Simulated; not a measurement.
# Charge state +1 of Y_Sr in SrO (Fm-3m), part 2 of 2

How does the lattice of SrO (Fm-3m) respond to Y_Sr at charge +1, and which states lie at the filling edge? The model is a cell of 54 host atoms with 1 Sr taken out and 1 Y put in.

Plane-wave PAW DFT, r2SCAN; relaxation and single points of a defect supercell at fixed charge in a uniform background.

So far: The structure; Relaxing the atoms, r2SCAN.

**3. Levels and charges at this geometry**

Level of this step: plane-wave PAW DFT, r2SCAN; single point of a charged defect supercell on the structure relaxed with r2SCAN; PAW set soft_1.

Defect states can disperse in a cell of this size, so the energy is taken again at a 2×2×2 shifted mesh, on the relaxed structure. This run also reports how far each state near the gap is spread.

The sampling is now a 2×2×2 shifted mesh.

Contents of qp1.point/input.yaml:

```yaml
crystal:
  checkpoint: "../qp1.relax.run"
  host: checkpoint
total_charge: 1
basis:
  ecutwfc: 500
  xc_grid: 2
hamiltonian:
  xc: r2scan
  pseudopotentials: { kind: paw, paw: { folder: soft_1 } }
kpoints:
  mp_grid: { grid: [2, 2, 2], shift: [0.5, 0.5, 0.5] }
scf:
  occupations: { method: fermi_dirac, width: 0.01 }
  max_iter: 100
output:
  forces: true
  eigenvalues: true
  charged_corrections:
    epsilon: 3.86
    static_epsilon: 21.43
    defect_position: [0.5, 0.5, 0.5]
  eigenstates: { localisation: true }
  populations: true
  band_densities: [{ bands: [v1, v1] }, { bands: [c1, c1] }]
  write_density: true
  write_potential: true
  volumetric_format: npy
checkpoint:
  read: "../qp1.relax.run"
  write: "../qp1.point.run"
  compress: false
  write_wavefunctions: false
  write_every: 100000
```

The run is started by

```bash
> dft run input.yaml --threads 4 --pin off --max-ram 15073MiB --backend cpu --events-out ev --progress --plain --runs-dir out
```

Numbers of over 12 decimals in the logs are rounded to 6 here.

The log of the run:

```text
[...]
crystal.checkpoint: the structure is that of <dir>, a `relax` run, at its step 4: its result, under r2scan at a charge of 1 e; 54 atoms read, 0 with a starting moment; crystal.structure_sha256 for this input is
[...]
Crystal: 54 atoms, lattice volume = 927.516 Å³
Basis set: ecut = 500 eV, 23505 PW (Γ), exchange–correlation on 160×160×160 points (8 copies of the dense FFT grid, shifted against one another)
Bands: 270, of which v1, the nominal top of the filled ones, is band 216 counted from 1 (215 counted from 0)
Symmetry: 1 space group operations
[...]
k-points: 4 of 8 (time reversal used)
[...]
Stability of the state it starts from, as read at its close in the unpolarized treatment: not read negative (Ritz values of 1 − χ₀K, real part plus size of imaginary part, from 1.1 to 2.0, by its mixing steps under no symmetry)
[...]
SCF iter   1: F=—  HF=-111747.154678 eV  |F-HF|=—  |Δ(HF+E_count)|=         —  Δρ=5.55e-4  dr2=3.02e-3  dr2_τ=1.59e-4  ethr=2.52e-7  ⟨swp⟩=8.8  Hψ=10806  notcnv=0  defer=30
eigensolver tolerance schedule calibrated: the retry pair's looser diagonalisation under-reported the residual by θ = 0.64 (0.16/decade); [...]
[...]
SCF iter   2: F=—  HF=-111747.154051 eV  |F-HF|=—  |Δ(HF+E_count)|=   6.27e-4  Δρ=2.71e-4  dr2=3.16e-4  dr2_τ=1.21e-4  ethr=2.52e-7  ⟨swp⟩=4.8  Hψ=2060  notcnv=0  defer=3
[...]
SCF iter   6: F=-111747.155750 eV  HF=-111747.155750 eV  |F-HF|=7.21e-8  |Δ(HF+E_count)|=  4.51e-10  Δρ=3.51e-6  dr2=9.29e-8  dr2_τ=1.21e-8  ethr=9.48e-12  ⟨swp⟩=16.5  Hψ=9341  notcnv=0
SCF 1 converged in 6 iterations: F = -111747.155750 eV  dr2 = 9.29e-8
[...]
SCF converged after 6 iterations
Free energy (F): -111747.155750 eV
[...]
Internal energy: -111747.155750 eV  (E = F + TS)
E sigma→0 (E₀):  -111747.155750 eV
Fermi energy:    9.511708 eV
[...]
--- Forces (eV/Å), atoms counted from 1 ---
  atom   1  Sr     0.00031026     0.00104905     0.00125631
  atom   2  O      0.00020984     0.00017774    -0.00110440
  [... 8 atoms left out ...]
  atom  11  Sr    -0.00384451     0.00008487     0.00368152
  [... 11 atoms left out ...]
  atom  23  Sr     0.00030919    -0.00413619     0.00453800
  [... 3 atoms left out ...]
  atom  27  Y      0.00041288     0.00104678    -0.00006059
  [... 1 atom left out ...]
  atom  29  Sr    -0.00406091    -0.00381685    -0.00157521
  atom  30  O     -0.00052565     0.00021534    -0.01877749
  [... 3 atoms left out ...]
  atom  34  O     -0.00094417    -0.01900180    -0.00164998
  [... 1 atom left out ...]
  atom  36  O      0.01840546     0.00039843     0.00069802
  [... 9 atoms left out ...]
  atom  46  O     -0.01887254    -0.00122737     0.00027063
  [... 1 atom left out ...]
  atom  48  O      0.00008569     0.01923076     0.00010284
  [... 3 atoms left out ...]
  atom  52  O      0.00001402     0.00104878     0.01742786
  [... 2 atoms left out ...]
  max |Σ_I F_I| component: 2.20e-4 eV/Å
--- Charged-cell corrections in eV (Makov–Payne, q = +1.000 e, ε = 3.860 of the electrons, 21.430 with the ions) ---
[...]
E_corr1          = +0.552417  (monopole, q²α_M/2εL)
  F Makov-Payne    = n/a  (the rows are of the electrons' constant alone; dft place-levels tells what screens the charge)
[...]
--- Band table (eV) ---
[...]
[... further k-points left out ...]
--- Löwdin populations: 54 sites ---
  site symbol       q [e]
     0     Sr      8.3318
     1      O      7.3664
  [... 8 atoms left out ...]
    10     Sr      8.3183
  [... 11 atoms left out ...]
    22     Sr      8.3183
  [... 3 atoms left out ...]
    26      Y     10.0311
  [... 1 atom left out ...]
    28     Sr      8.3183
    29      O      7.2123
  [... 3 atoms left out ...]
    33      O      7.2124
  [... 1 atom left out ...]
    35      O      7.2125
  [... 9 atoms left out ...]
    45      O      7.2124
  [... 1 atom left out ...]
    47      O      7.2124
  [... 3 atoms left out ...]
    51      O      7.2125
  [... 2 atoms left out ...]
  spilling = 0.017220 (of n_electrons = 432.000000)
--- Band densities, each state counted as filled ---
  window                                       electrons  max residual (eV)  cut levels
  bands: [v1, v1]                               2.000000             3.4e-9           1
  bands: [c1, c1]                               2.000000             1.6e-4           1
```

Elapsed: 73 s, on 4 threads of Intel Xeon Platinum 8375C at 2.90GHz (Ice Lake), shared host; peak memory 5.8 GiB; 4.7 min of CPU time.

In the SCF lines HF is the Harris–Foulkes energy and dr2 the Hartree energy of the density residual, in eV; the loop may stop once dr2 is under the threshold and the program's other checks hold. Hψ counts applications of the Hamiltonian.

Under r2SCAN at a 2×2×2 shifted mesh the largest force component on this structure is 0.02 eV/Å.

From eigenstates.tsv, first k-point; energies on the run's zero. The participation number counts the atoms that a state is spread over, of 54; bands count from 0.

```tsv
spin	band	energy (eV)	occupation	participation	largest share on	share
both	210	7.385	2.00	20.3	O28	0.07
both	211	7.395	2.00	18.1	O28	0.10
both	212	7.395	2.00	18.1	O28	0.10
both	213	7.402	2.00	18.4	O26	0.08
both	214	7.484	2.00	21.5	O50	0.07
both	215	7.484	2.00	21.5	O22	0.07
both	216	11.772	0.00	47.7	Sr5	0.03
both	217	11.772	0.00	47.7	Sr17	0.03
both	218	11.820	0.00	47.6	Y27	0.04
both	219	12.274	0.00	48.3	Sr3	0.03
both	220	12.302	0.00	48.4	Sr21	0.03
```

Under r2SCAN at the first k-point of a 2×2×2 shifted mesh, the highest filled state is spread over 21 of 54 atoms, and the lowest empty one, 4.29 eV above it, is spread over 48 of 54 atoms.

Valence electrons by atom (Löwdin), nearest atoms first, with the excess over far atoms of the same element, which can also hold differences between inequivalent host sites (the log counts sites from 0):

```tsv
atom	distance from the centre (Å)	electrons	excess
Y27	0.00	10.031	-
O30	2.36	7.212	-0.159
O36	2.37	7.212	-0.159
O48	2.37	7.212	-0.159
O34	2.37	7.212	-0.159
O46	2.37	7.212	-0.159
O52	2.37	7.213	-0.159
Sr11	3.65	8.318	-0.013
```

Smooth density of the highest filled band in the ac plane at fractional y = 0.500, through the centre, with atoms of Sr and Y within 0.45 Å of it.

Ten steps, logarithmic in the rise over the least value, from '_' (0.00 × 1e-3 Å⁻³) to '@' (2.31 × 1e-3 Å⁻³), each cell a mean:
```
==--==++++==**%%%%##**==--========++**++++====****++==**####**
++==::==++==++##%%%%##++==****==--==++****++==**##**==++**####
**++++++**##++++######**++%%@@**..--==++++++++%%@@@@**==++****
++==++##**++##++==++++++==##%%**++**====++++==##@@%%**##++==++
****++++##**++**==::--::::--==++%%%%++==******++==++%%@@%%****
##%%##**==**++==----======--::==##%%**==**%%%%##++++%%@@%%++**
##%%%%%%**------::::==++++++--::--==----**##%%%%##++++++++--++
++######**==::--==----==++++==::::::....--++######**++++++====
====++**++==::==++++--::------::..::::....::==++++++==++****++
==--++****==::--++++==--......____..::::....--++++++====++****
++==**%%@@##--::--====--::__________..::::::==##%%%%++--==++++
++====**##++++++--::::::..____________..::::::++####====----==
++==--::--##%%%%++::::....__________..::----------++%%%%##====
++++++====**####++::::::::..________..::==++++--::==##%%##++==
++****++========--::....::::......::::::--++++==--::==++++==--
==++**++++++**##**++--....::::::--====------====----++**##**++
++--==++==++**%%%%##**--..::::::--==++++==--::----::++##%%%%##
##++++####++++##%%%%##++--++**==::--==++==--::::======**%%%%%%
##**##@@@@##==++######**==##%%##==::::--------==++****==++####
++++**%%@@******++++++++==**%%**++**----==----++**++**##++==++
++++====**%%@@@@**==++++========%%@@**++******==++##******++++
**##**++==##@@%%**==++**++==----##%%**++##%%%%##++++**++====++
**####**++==****==--++****++======++====**##%%%%##++==++==::==
==******++++**##**++====++++++++==++======**##%%##**==++**++--
```
Columns run along a (10.9 Å), rows up along c (10.9 Å). Atoms in or near the plane, at fractional coordinates: Sr at (0.17, 0.17), Sr at (0.17, 0.50), Sr at (0.17, 0.83), Sr at (0.50, 0.17), Y at (0.50, 0.50), Sr at (0.50, 0.83), Sr at (0.83, 0.17), Sr at (0.83, 0.50), Sr at (0.83, 0.83).

Smooth density of the lowest empty band in the ac plane at fractional y = 0.500, through the centre, with atoms of Sr and Y within 0.45 Å of it.

Ten steps, logarithmic in the rise over the least value, from '_' (0.11 × 1e-3 Å⁻³) to '@' (8.86 × 1e-3 Å⁻³), each cell a mean:
```
****####**############******########********########**********
**####################################******####%%%%####******
**######**##%%%%########%%%%##########****####%%##########****
**######==..##%%##########%%**__++######****##%%##::--######**
######%%##**##%%##********##%%##++##%%############**==**%%####
########%%%%%%%%%%**********##%%%%%%%%%%############%%########
##################************################################
**########**************######************##########**####****
**########************####%%%%##****++++****########**********
****##%%%%##********####%%@@@@@@%%##****++**####%%%%######****
############%%##****##%%@@@@@@@@@@%%##******##%%##############
########==--%%%%##****##%%@@@@%%%%@@%%##****##%%%%==--########
##########++**%%%%******##%%@@@@@@@@@@%%##****##%%##++**######
**########%%%%%%##********##%%@@@@@@@@%%####****####%%%%####**
**********##%%%%##****++++**##%%%%@@%%####**********##%%%%##**
************########****++******########************########**
****##################******************************##########
##############################%%##**********##%%%%############
####%%##################%%%%##%%%%##********##%%%%##%%%%######
########==..**######**####%%**--**%%##******##%%##====##%%####
****######++++######****######++==##%%##########%%##==**####**
******####%%%%########****##########%%%%########%%%%########**
**********##########******##################################**
************########********########******##########**********
```
Columns run along a (10.9 Å), rows up along c (10.9 Å). Atoms in or near the plane, at fractional coordinates: Sr at (0.17, 0.17), Sr at (0.17, 0.50), Sr at (0.17, 0.83), Sr at (0.50, 0.17), Y at (0.50, 0.50), Sr at (0.50, 0.83), Sr at (0.83, 0.17), Sr at (0.83, 0.50), Sr at (0.83, 0.83).

Electrostatic potential energy in the ac plane at fractional y = 0.500, through the centre, with atoms of Sr and Y within 0.45 Å of it. With pseudopotentials it is smooth inside the atoms' cores, unlike the true potential.

Ten even steps from '0' (-144 eV) to '9' (12 eV), each cell a mean:
```
9999999999999999999999999999999
9998899999999888999999998899999
9986347999999744699999985358999
9985002799999710169999983004899
9998411589999851038999997302799
9999876799999997668999999866899
9999999999999999999999999999999
9999999999999999999999999999999
9999999999999999999999999999999
9998899999999888999999998899999
9986347999998766789999984358999
9985002799999766678999983004899
9998411589999876668999997202799
9999876799999997778999999866899
9999999999999999999999999999999
9999999999999999999999999999999
9999999999999999999999999999999
9998899999999888999999998899999
9986347999999743699999984358999
9985002799999710169999983004899
9998401589999851038999997202799
9999876799999997668999999866899
9999999999999999999999999999999
9999999999999999999999999999999
```
Columns run along a (10.9 Å; values clipped at the 3rd and 97th percentile), rows up along c (10.9 Å). Atoms in or near the plane, at fractional coordinates: Sr at (0.17, 0.17), Sr at (0.17, 0.50), Sr at (0.17, 0.83), Sr at (0.50, 0.17), Y at (0.50, 0.50), Sr at (0.50, 0.83), Sr at (0.83, 0.17), Sr at (0.83, 0.50), Sr at (0.83, 0.83).

From the caveats of place-levels on the r2SCAN run of this state at a 2×2×2 shifted mesh, each cut to its opening words:

- charge +1: how wide its charge is, is not read beside other atoms or cores, and a band state would take no correction
- charge +1: its alignment with the host at atomic sites is doubtful: the cell is too small to show whether the defect's potential has decayed: take a larger one

**4. Summary of results**

```yaml
charge: +1
total_moment: none, the run has no spin polarisation
energy_gained_in_the_first_finished_relaxation_of_this_state_as_set_up: 1.60 eV, from the randomly displaced start
largest_displacement_from_the_ideal_sites: 0.21 Å
neighbours_of_y27: O 2.37, O 2.37, O 2.37, O 2.37, O 2.37, O 2.37 Å
move_of_y27_off_its_site: 0.00 Å
highest_filled_state_at_the_first_k_point: spread over 21 of 54 atoms
lowest_empty_state_at_the_first_k_point: 4.29 eV above it, spread over 48 of 54 atoms
```

In words: At charge +1 the cell relaxes by 1.60 eV from its start (a figure that depends in part on that start) in its first finished relaxation; after the last one (r2SCAN) atoms stand up to 0.21 Å from the ideal sites; at the first k-point the highest filled state is spread over 21 of 54 atoms and the lowest empty one lies 4.29 eV above it. place-levels (r2SCAN) holds charge +1 at 0 μB, and puts (+1/0) at 3.84 eV (with band filling) above the valence top, with a gap of 3.80 eV. The energy fell by 1.596 eV from the randomly displaced start; against the sites as typed, O30 ends farthest off, by 0.21 Å. Against a neutral run at the same places, place-levels reads the difference in charge as wide (4.25 Å where it is widest against the cell, wide from 1.55 Å); the carrier so read can be that of either run. What this leaves open: r2SCAN makes the gap too small and tends to spread out bound carriers.

[Logs are printed without paths, hosts, clocks, repeated set-up lines and the standing remarks that a program may print on its own settings, such as how far it seeks lower states.]

[Hosts, paths, dates, database ids (printed as entryN), source tags and the programs' standing remarks are cut or masked in the printed files.]

[A defect's name tells the site on which it was built; relaxed atoms can leave that site.]

[For some hosts the program warned that the k-mesh of the response run may be too coarse for force constants and the static dielectric constant; such warnings are not shown here.]
